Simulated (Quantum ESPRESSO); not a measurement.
```
AlN (F-43m): from the cell to the phonon bands
1.0
    -2.16650    0.00000    2.16650
     0.00000    2.16650    2.16650
    -2.16650    2.16650    0.00000
Al N
1 1
Direct
  0.00000 0.00000 0.00000
  0.75000 0.75000 0.75000
# method: DFT LDA, scalar-relativistic, plane waves, PseudoDojo norm-conserving pseudopotentials
# program: Quantum ESPRESSO 7.5
# settings of one run: cutoff 84 Ry, 8×8×8 k-mesh, fixed occupations, response threshold 1.00e-18, field response on, 4×4×4 q-mesh
# notes: These are harmonic frequencies at zero temperature: anharmonic shifts and linewidths and thermal expansion are left out. The structure comes from a database and need not be the phase that is stable at ambient conditions.
# space group after relaxation: F-43m
# volume per atom: 10.2 Å³
# gap on the k-mesh: 3.27 eV
# highest optical zone-centre mode (no LO-TO term): 669.5 cm⁻¹
# highest mode moved by the LO-TO term: 906.3 cm⁻¹
# mean high-frequency dielectric constant: 4.5
# largest Born charge in size (third of the trace): 2.53 e
# mean static dielectric constant: 8.25
# q mesh: 4×4×4
# lowest mode on the q mesh (acoustic ones at the zone centre apart): 165.4 cm⁻¹
# zero-point energy per atom: 98.7 meV
# heat capacity at 300 K: 15.0 J/(mol atoms K)
# vibrational entropy at 300 K: 10.0 J/(mol atoms K)
# imaginary modes on the q mesh: none
```

Measured cost of this study's runs, whether or not they are used above (LDA, AlN, 2 atoms, k-mesh 8×8×8), on shared hosts:

| program | run | cutoff | q-mesh | hardware | runs | wall time |
| --- | --- | --- | --- | --- | --- | --- |
| Quantum ESPRESSO's pw.x | SCF | 84 Ry | – | 4 MPI ranks of AMD EPYC 9B45 (Zen 5) | 2 | 1.8 to 2 s each |
| Quantum ESPRESSO's pw.x | cell relaxation | 101 Ry | – | 4 MPI ranks of AMD EPYC 9B45 (Zen 5) | 1 | 6.1 s |
| Quantum ESPRESSO's ph.x | phonons by linear response | 84 Ry | 4×4×4 | 4 MPI ranks of AMD EPYC 9B45 (Zen 5) | 1 | 4.2 min |
| Quantum ESPRESSO's q2r.x | real-space force constants | 84 Ry | 4×4×4 | 1 thread of AMD EPYC 9B45 (Zen 5) | 1 | 0.59 s |
| Quantum ESPRESSO's matdyn.x | phonon dispersion | 84 Ry | 4×4×4 | 1 thread of AMD EPYC 9B45 (Zen 5) | 2 | 0.56 to 0.57 s each |
| Quantum ESPRESSO's matdyn.x | phonon density of states | 84 Ry | 4×4×4 | 1 thread of AMD EPYC 9B45 (Zen 5) | 1 | 8.7 s |
| Quantum ESPRESSO's dynmat.x | zone-centre modes, IR and Raman | 84 Ry | – | 1 thread of AMD EPYC 9B45 (Zen 5) | 3 | 0.55 to 0.56 s each |
| Quantum ESPRESSO's dynmat.x | zone-centre modes, IR and Raman (altered settings) | 84 Ry | – | 1 thread of AMD EPYC 9B45 (Zen 5) | 1 | 0.55 s |

Each time is that of one step. Some steps read the files of earlier runs, which need not all be listed here.

[Host names and launcher messages were left out of these logs when they were recorded.]

[Logs are printed without paths, hosts, clocks, repeated set-up lines and the standing remarks that a program may print on its own settings, such as how far it seeks lower states.]

[Hosts, paths, dates, database ids (printed as entryN), source tags and the programs' standing remarks are cut or masked in the printed files.]
